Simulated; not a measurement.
# The interstitial Cu_i (void) in ZnO (P6_3mc) at charge +2, part 2 of 2

Aim: the structure, spin and electronic states of Cu_i (void) in ZnO (P6_3mc) with charge +2. The model is a cell of 72 host atoms with 1 Cu put in.

Plane-wave PAW DFT, r2SCAN; relaxation and single points of a defect supercell at fixed charge in a uniform background.

So far: Starting point; Geometry, r2SCAN.

## 3. Single point on the relaxed structure

Level of this step: plane-wave PAW DFT, r2SCAN; single point of a charged defect supercell on the structure relaxed with r2SCAN; PAW set soft_1.

Defect states can disperse in a cell of this size, so the energy is taken again at a 2×2×2 shifted mesh, on the relaxed structure. This run also reports how far each state near the gap is spread, and the spin density at the nuclei.

The sampling is now a 2×2×2 shifted mesh.

Contents of qp2_M1.point/input.yaml:

```yaml
crystal:
  checkpoint: "../qp2_M1.relax.run"
  host: checkpoint
total_charge: 2
basis:
  ecutwfc: 500
  xc_grid: 2
hamiltonian:
  xc: r2scan
  pseudopotentials: { kind: paw, paw: { folder: soft_1 } }
kpoints:
  mp_grid: { grid: [2, 2, 2], shift: [0.5, 0.5, 0.5] }
magnetization:
  spin_polarized: true
  initial_magnetization: 1
  spin_locking: { lock_magnetization: hard }
scf:
  occupations: { method: fermi_dirac, width: 0.01 }
  max_iter: 80
output:
  forces: true
  eigenvalues: true
  charged_corrections:
    epsilon: [5.3, 5.3, 5.34]
    static_epsilon: [10.07, 10.07, 10.93]
    defect_position: [0.666667, 0.666667, 0.095078]
  eigenstates: { localisation: true }
  populations: true
  efg: {}
  band_densities: [{ bands: [v1, v1] }, { bands: [c1, c1] }]
  write_density: true
  write_potential: true
  volumetric_format: npy
  elf: true
checkpoint:
  read: "../qp2_M1.relax.run"
  write: "../qp2_M1.point.run"
  compress: false
  write_wavefunctions: false
  write_every: 100000
```

Run with:

```console
$ dft run input.yaml --threads 4 --pin off --max-ram 15073MiB --backend cpu --events-out ev --progress --plain --runs-dir out
```

Numbers of over 12 decimals in the logs are rounded to 6 here.

Log:

```text
[...]
crystal.checkpoint: the structure is that of <dir>, a `relax` run, at its step 14: its result, under r2scan at a charge of 2 e; 73 atoms read, 0 with a starting moment; crystal.structure_sha256 for this input is
[...]
Crystal: 73 atoms, lattice volume = 850.248 Å³
Basis set: ecut = 500 eV, 21561 PW (Γ), exchange–correlation on 144×144×160 points (8 copies of the dense FFT grid, shifted against one another)
Bands: 406, of which v1, the nominal top of the filled ones, is band 333 counted from 1 (332 counted from 0)
Symmetry: 1 space group operations
[...]
k-points: 4 of 8 (time reversal used)
[...]
Stability of the state it starts from, as read at its close in the collinear treatment: not read, because the mixer in use, unlike msr1, does not test its closes by its own steps (another_mixer); its run was given moments
Starting moments: Σ|m| = 1 μB on 73 of 73 sites; this step starts from the density that it was given
[...]
SCF iter  11: F=-146862.108614 eV  HF=-146862.108614 eV  |F-HF|=9.78e-9  |Δ(HF+E_count)|=   2.35e-8  Δρ=8.32e-7 (↑5.09e-7 ↓8.32e-7)  dr2=1.71e-8  dr2_τ=1.09e-10  dr2_m=5.51e-10  M=1.000 μB ∫|m|=1.136 μB  ethr=1.50e-11  ⟨swp⟩=7.0  Hψ=17305  notcnv=0
SCF 1 converged in 11 iterations: F = -146862.108614 eV  dr2 = 1.71e-8
[...]
this state was not tested for a lower state beside it, because the mixer in use, unlike msr1, does not test its closes by its own steps (another_mixer; see scf.mixing.algorithm and scf.lower_state_search)
SCF converged after 11 iterations
Magnetization: 1.0000 μB (333.0000 up, 332.0000 down)
Absolute magnetization: 1.1348 μB (∫|ρ↑−ρ↓|, with the PAW one-centre terms)
[...]
Per-site moments (μB) at R_I (Å): [(0.000150946, 0.810748), (0.000190272, 0.805836), (0.000517253, 0.808916), [... 70 left out ...]
Free energy (F): -146862.108614 eV
[...]
Internal energy: -146862.108614 eV  (E = F + TS)
E sigma→0 (E₀):  -146862.108614 eV
Fermi energy:    7.355868 (↑ 8.137813, ↓ 7.355038) eV
[...]
--- Forces (eV/Å), atoms counted from 1 ---
  atom   1  Zn    -0.02077090     0.01077586     0.00098869
  atom   2  Zn     0.02122620    -0.00878223     0.01600720
  [... 31 atoms left out ...]
  atom  34  Zn     0.00402915    -0.00891620     0.00397122
  [... 1 atom left out ...]
  atom  36  O      0.02913234     0.02184519    -0.00628415
  [... 2 atoms left out ...]
  atom  39  O      0.00749137     0.01208604    -0.02079468
  [... 7 atoms left out ...]
  atom  47  O      0.02263889    -0.00894323     0.01625260
  [... 10 atoms left out ...]
  atom  58  Zn     0.00393702     0.00170093     0.00310815
  [... 1 atom left out ...]
  atom  60  O     -0.02231675     0.01061486    -0.00787527
  [... 5 atoms left out ...]
  atom  66  Zn     0.00847575    -0.00225974     0.00052057
  [... 1 atom left out ...]
  atom  68  O     -0.00983189    -0.02540422    -0.00076666
  [... 2 atoms left out ...]
  atom  71  O     -0.00809539    -0.01058414    -0.01765450
  [... 1 atom left out ...]
  atom  73  Cu    -0.00840942    -0.00470813     0.00766693
  max |Σ_I F_I| component: 1.27e-2 eV/Å
--- PAW observables at the nuclei: V_zz in 10²¹ V/m², potentials from the cell's mean, atoms counted from 1 ---
  [... 66 lines on atoms farther from the defect left out ...]
  atom  34  Zn V_zz =    -9.161264   η = 0.6227   by run symmetry: allowed
            electrostatic potential = -3945.385201 V   contact ρ = 169869.434422 e/Å³   contact ρ_s (e/Å³): all electrons -0.131444, valence -0.125785
  [... 2 lines on atoms farther from the defect left out ...]
  atom  36  O  V_zz =    +3.843309   η = 0.3004   by run symmetry: allowed
[...]
atom  39  O  V_zz =    -1.978021   η = 0.4496   by run symmetry: allowed
[...]
atom  47  O  V_zz =    +4.971093   η = 0.6786   by run symmetry: allowed
[...]
atom  58  Zn V_zz =    +7.578706   η = 0.8850   by run symmetry: allowed
[...]
atom  60  O  V_zz =    +6.041039   η = 0.0598   by run symmetry: allowed
[...]
atom  66  Zn V_zz =    -9.131431   η = 0.5741   by run symmetry: allowed
[...]
atom  68  O  V_zz =    +3.508417   η = 0.3282   by run symmetry: allowed
[...]
atom  71  O  V_zz =    -2.097423   η = 0.2773   by run symmetry: allowed
[...]
atom  73  Cu V_zz =   +17.967543   η = 0.2509   by run symmetry: allowed
[...]
F Makov-Payne    = n/a  (the rows are of the electrons' constant alone; dft place-levels tells what screens the charge)
[...]
--- Band table (eV; the first three rows and the last of 8) ---
[...]
[... further k-points left out ...]
--- Löwdin populations: 73 sites ---
  site symbol       q [e]    m [muB]
     0     Zn     10.5122     0.0000
     1     Zn     10.5097     0.0000
  [... 31 atoms left out ...]
    33     Zn     10.5362    -0.0008
  [... 1 atom left out ...]
    35      O      7.2545     0.0656
  [... 2 atoms left out ...]
    38      O      7.2804     0.0219
  [... 7 atoms left out ...]
    46      O      7.2220     0.1099
  [... 10 atoms left out ...]
    57     Zn     10.5281     0.0006
  [... 1 atom left out ...]
    59      O      7.2072     0.1316
  [... 5 atoms left out ...]
    65     Zn     10.5361    -0.0007
  [... 1 atom left out ...]
    67      O      7.2600     0.0559
  [... 2 atoms left out ...]
    70      O      7.2776     0.0271
  [... 1 atom left out ...]
    72     Cu     17.9503     0.5052
  spilling = 0.008925 (of n_electrons = 665.000000)
--- Band densities, each state counted as filled ---
  window                                       electrons  max residual (eV)  cut levels
  bands: [v1, v1]                    1.000000 + 1.000000             2.6e-4           0
  bands: [c1, c1]                    1.000000 + 1.000000             5.5e-5           0
```

Elapsed: 8 min, on 4 threads of Arm Neoverse V2, shared host; peak memory 8.5 GiB.

Under r2SCAN at a 2×2×2 shifted mesh the largest force component on this structure is 0.03 eV/Å.

From eigenstates.tsv, first k-point; energies on the run's zero. The participation number counts the atoms that a state is spread over, of 73; bands count from 0.

```csv
spin,band,energy (eV),occupation,participation,largest share on,share
down,326,6.740,1.00,46.6,Cu73,0.07
down,327,6.793,1.00,51.8,O64,0.04
down,328,6.813,1.00,51.3,O56,0.04
down,329,6.841,1.00,30.9,Cu73,0.13
down,330,6.958,1.00,51.4,Cu73,0.05
down,331,7.036,1.00,50.3,O8,0.04
down,332,7.588,0.00,3.2,Cu73,0.54
down,333,9.713,0.00,70.4,O39,0.02
down,334,10.559,0.00,58.1,Zn34,0.03
down,335,10.658,0.00,59.2,Zn57,0.04
down,336,10.892,0.00,69.1,O43,0.02
up,327,6.717,1.00,54.3,O3,0.04
up,328,6.794,1.00,54.6,O19,0.03
up,329,6.798,1.00,53.0,O27,0.04
up,330,6.813,1.00,49.5,O48,0.05
up,331,6.944,1.00,51.0,O3,0.04
up,332,7.027,1.00,46.6,O8,0.04
up,333,9.696,0.00,69.9,O39,0.02
up,334,10.530,0.00,57.4,Zn34,0.03
up,335,10.645,0.00,58.8,Zn57,0.04
up,336,10.877,0.00,68.5,O72,0.02
up,337,11.481,0.00,56.9,O8,0.03
```

Under r2SCAN at the first k-point of a 2×2×2 shifted mesh, the highest filled state is spin down, spread over 50 of 73 atoms, and the lowest empty one, 0.55 eV above it, is spin down, spread over 3 of 73 atoms.

Valence electrons by atom (Löwdin), nearest atoms first, with the excess over far atoms of the same element, which can also hold differences between inequivalent host sites (the log counts sites from 0):

```csv
atom,distance from the centre (Å),electrons,excess
Cu73,0.10,17.950,-
O60,1.88,7.207,-0.096
O36,2.09,7.254,-0.049
O68,2.10,7.260,-0.043
O47,2.19,7.222,-0.081
Zn58,2.33,10.528,0.018
Zn34,2.41,10.536,0.026
Zn66,2.42,10.536,0.026
```

The largest moments in the atoms' spheres: Cu73 0.56, O60 0.10, O47 0.09, O36 0.05, O68 0.04, O71 0.02 μB.

Isotropic hyperfine couplings from the contact spin densities (Fermi contact term with core polarisation, no dipolar part), the largest:

```csv
atom,isotope,distance from the centre (Å),contact spin density (e/Å³),A (MHz)
Cu73,63Cu,0.10,-0.913,-160.5
O60,17O,1.88,0.398,-35.8
O47,17O,2.19,0.359,-32.2
O36,17O,2.09,0.160,-14.4
O68,17O,2.10,0.129,-11.6
Zn58,67Zn,2.33,-0.154,-6.4
Zn66,67Zn,2.42,-0.133,-5.5
Zn34,67Zn,2.41,-0.131,-5.5
O71,17O,2.47,0.0433,-3.9
Zn33,67Zn,2.65,-0.0906,-3.8
```

Spin density in the ac plane at fractional y = 0.667, through the centre, with atoms of Cu within 0.45 Å of it.

Ten even steps from '0' (0.0 e/Å³) to '9' (1.6 e/Å³), each cell a mean:
```
000000000000000000000000000
000000000000000000000000000
000000000000000000000000000
000000000000000000000000000
000000000000000000000000000
000000000000000000000000000
000000000000000000000000000
000000000000000000000000000
000000000000000000000000000
000000000000000000000000000
000000000000000000000000000
000000000000000000000000000
000000000000000000000000000
000000000000000000000000000
000000000000000000000000000
000000000000000000000000000
000000000000000000000000000
000000000000000000000000000
000000000000000000000000000
000000000000000000000000000
000000000000000001310000000
000000000000000018920000000
000000000000000002100000000
000000000000000000000000000
```
Columns run along a (9.7 Å), rows up along c (10.4 Å). Atoms in or near the plane, at fractional coordinates: Cu at (0.66, 0.09).

Valence density in the ac plane at fractional y = 0.667, through the centre, with atoms of Cu within 0.45 Å of it. It is the smooth field of the valence electrons, not physical close to the nuclei.

Ten steps, logarithmic in the rise over the least value, from '_' (0 e/Å³) to '@' (42 e/Å³), each cell a mean:
```
______........__________....::..__________........____
______......______________......__________........____
______________________________________________________
______________________________________________________
______________________________________________________
______......____________........__________......______
______........__________........__________........____
______......____________......____________......______
________..____________________________________________
______________________________________________________
______________________________________________________
______......____________......____________......______
______........__________........__________........____
______......____________......____________......______
______________________________________________________
______________________________________________________
______________________________________________________
______......____________......______________....______
______......____________......__________........______
______......____________..........::::......::..______
________..__________________....==####==......________
______________________________..++@@@@**::____________
______________________________..--####==..____________
______......______________........::::..____....______
```
Columns run along a (9.7 Å), rows up along c (10.4 Å). Atoms in or near the plane, at fractional coordinates: Cu at (0.66, 0.09).

ELF in the ac plane at fractional y = 0.667, through the centre, with atoms of Cu within 0.45 Å of it. It is the smooth field of the valence electrons, not physical close to the nuclei.

Ten even steps from '_' (0.01) to '@' (0.65), each cell a mean:
```
____..::------::______::==##%%##--..__..::--==--::..__
____::==****==::______..==##%%##--______::==**++--..__
____..--++++--..______..::==++==..______..--====::..__
______........__________........__________........____
____..........________..........__________........____
____............______..::::::....______..::::::....__
____::------::..______::--==--::..______::--==--::..__
____--++****==..______::++**++--..______::++**++--..__
____::==**++--..______..--====::________..--++==::____
______..::....__________......____________........____
____..........________..........________..........____
____............______....::::....______............__
____..::----::..______::--====--..______::------::..__
____::==++++==..______::++****==..______::==**++--..__
____..--++==::..______..--++==--________..--====::____
______........__________........__________........____
____..........________..........__________........____
____....::......______............____..::::::......__
__..::--==--::..______::--====--........==****==::..__
__..--**##**--..______--**##**--..::::..==@@@@%%==..__
____::==**++::________..==++--..::----..::++##**--____
______........__________........::%%%%--..::::..______
____..........__________....::....----::........______
____............______..::==++==....::....::::::....__
```
Columns run along a (9.7 Å), rows up along c (10.4 Å). Atoms in or near the plane, at fractional coordinates: Cu at (0.66, 0.09).

From the caveats of place-levels on the r2SCAN run of this state at a 2×2×2 shifted mesh, each cut to its opening words:

- charge +2 (1 μB): it parts from the run at its places by a charge that spreads by about 1.9 Å along one vector (1.5 Å or more is wide), by its potential at epsilon [5.3, 5.3, [...]
- charge +2 (1 μB): a band-filling correction moves a carrier to the host's band edge, which changes its energy by -0.172 eV
- charge +2 (1 μB): its displacements don't fall off away from the defect: farther atoms stand 0.048 Å off the host's places
- charge +2 (1 μB): flagged: stability check not made

## 4. What came out

| Item | Value |
| --- | --- |
| charge | +2 |
| total moment | 1.00 μB, locked in the input |
| energy gained in the first finished relaxation of this state as set up | 2.89 eV, from the start as set up |
| largest displacement from the places given at the start | 0.33 Å |
| neighbours of Cu73 | O 1.97, O 2.05, O 2.06, O 2.12, Zn 2.38, Zn 2.38, Zn 2.41 Å |
| highest filled state at the first k-point | spin down, spread over 50 of 73 atoms |
| lowest empty state at the first k-point | 0.55 eV above it, spin down, spread over 3 of 73 atoms |
| largest moment in an atom's sphere | 0.56 μB on Cu73 |

What this shows: At charge +2 the cell relaxes by 2.89 eV from its start (a figure that depends in part on that start) in its first finished relaxation; after the last one (r2SCAN) atoms stand up to 0.33 Å from the places given at the start; at the first k-point the highest filled state is spread over 50 of 73 atoms and the lowest empty one lies 0.55 eV above it. place-levels (r2SCAN) holds charge +2 at 1 μB, and puts (+2/+1) at 0.00 eV (with band filling) above the valence top, with a gap of 1.23 eV. The energy fell by 2.893 eV from the randomly displaced start; against the sites as typed, Zn34 ends farthest off, by 0.33 Å, once the mean shift is taken out. Against a neutral run at the same places, place-levels reads the difference in charge as wide (1.85 Å where it is widest against the cell, wide from 1.46 Å); the carrier so read can be that of either run. Under r2SCAN at a 2×2×2 shifted mesh, the place-levels run that reads this state adds a band-filling term of -0.17 eV, which it does where it finds carriers beyond a band edge of the host. Limits: r2SCAN makes the gap too small and tends to spread out bound carriers.

[Logs are printed without paths, hosts, clocks, repeated set-up lines and the standing remarks that a program may print on its own settings, such as how far it seeks lower states.]

[Hosts, paths, dates, database ids (printed as entryN), source tags and the programs' standing remarks are cut or masked in the printed files.]

[A defect's name tells the site on which it was built; relaxed atoms can leave that site.]

[For some hosts the program warned that the k-mesh of the response run may be too coarse for force constants and the static dielectric constant; such warnings are not shown here.]
